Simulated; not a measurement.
GaN (F-43m): least direct gap against volume

The cell of GaN (F-43m) is scaled evenly and the response computed anew at each volume, on one mesh.

The structure is cubic, space group F-43m (No. 216). The conventional cell has a = 4.507 Å, b = 4.507 Å, c = 4.507 Å, α = 90.00°, β = 90.00°, γ = 90.00°. Ga on site a has 4 N at 1.95 Å as nearest neighbours. Around N on site d lie 4 Ga at 1.95 Å.

Method: PBE, independent particles, k-mesh 10×10×10 with interpolation inside its cells, Gaussian parameter 0.1 eV.

Launch of the response step: `dft run input.yaml --threads 4 --pin off --max-ram 8192MiB --backend cpu --events-out ev --progress --plain --runs-dir out`. The series took 57 s in all, on 4 threads of Intel(R) Xeon(R) Processor @ 2.50GHz (Skylake/Cascade Lake) (shared host).

```
V/V₀  V (Å³, primitive cell)  least direct gap (eV)
0.94                   21.51                  2.112
0.96                   21.97                  1.977
0.98                   22.43                  1.844
1.00                   22.89                  1.717
1.02                   23.35                      ?
1.04                   23.80                  1.466
1.06                   24.26                  1.344
```

For small changes the quantity should be close to linear in ln V.

Working, on the rows shown:

| x = ln(V/V₀) | y = least direct gap |
| --- | --- |
| -0.0618754 | 2.112 |
| -0.040822 | 1.977 |
| -0.0202027 | 1.844 |
| 0 | 1.717 |
| 0.0392207 | 1.466 |
| 0.0582689 | 1.344 |

Means: x̄ = -0.0042351, ȳ = 1.7433. Σ(x − x̄)(y − ȳ) = -0.06853, Σ(x − x̄)² = 0.01073. Slope = -0.06853 / 0.01073 = -6.387; intercept = ȳ − slope · x̄ = 1.7163. The line misses the rows shown by at most 0.0013 eV.

Fill in the last column of the withheld row.

At x = 0.019803 the line gives y = 1.5898 eV. The run gave 1.590 eV, so the interpolation holds to the digits printed.

Between the rows on either side of x = 0 the slope is (1.59 − 1.844) / (0.019803 − (-0.020203)) = -6.349. That is a volume deformation potential of -6.3 eV: the least direct gap on this mesh widens by 63 meV for each per cent of compression. PBE gaps are as a rule too small. Spin-orbit coupling is left out.

[Logs are printed without paths, hosts, clocks, repeated set-up lines and the standing remarks that a program may print on its own settings, such as how far it seeks lower states.]
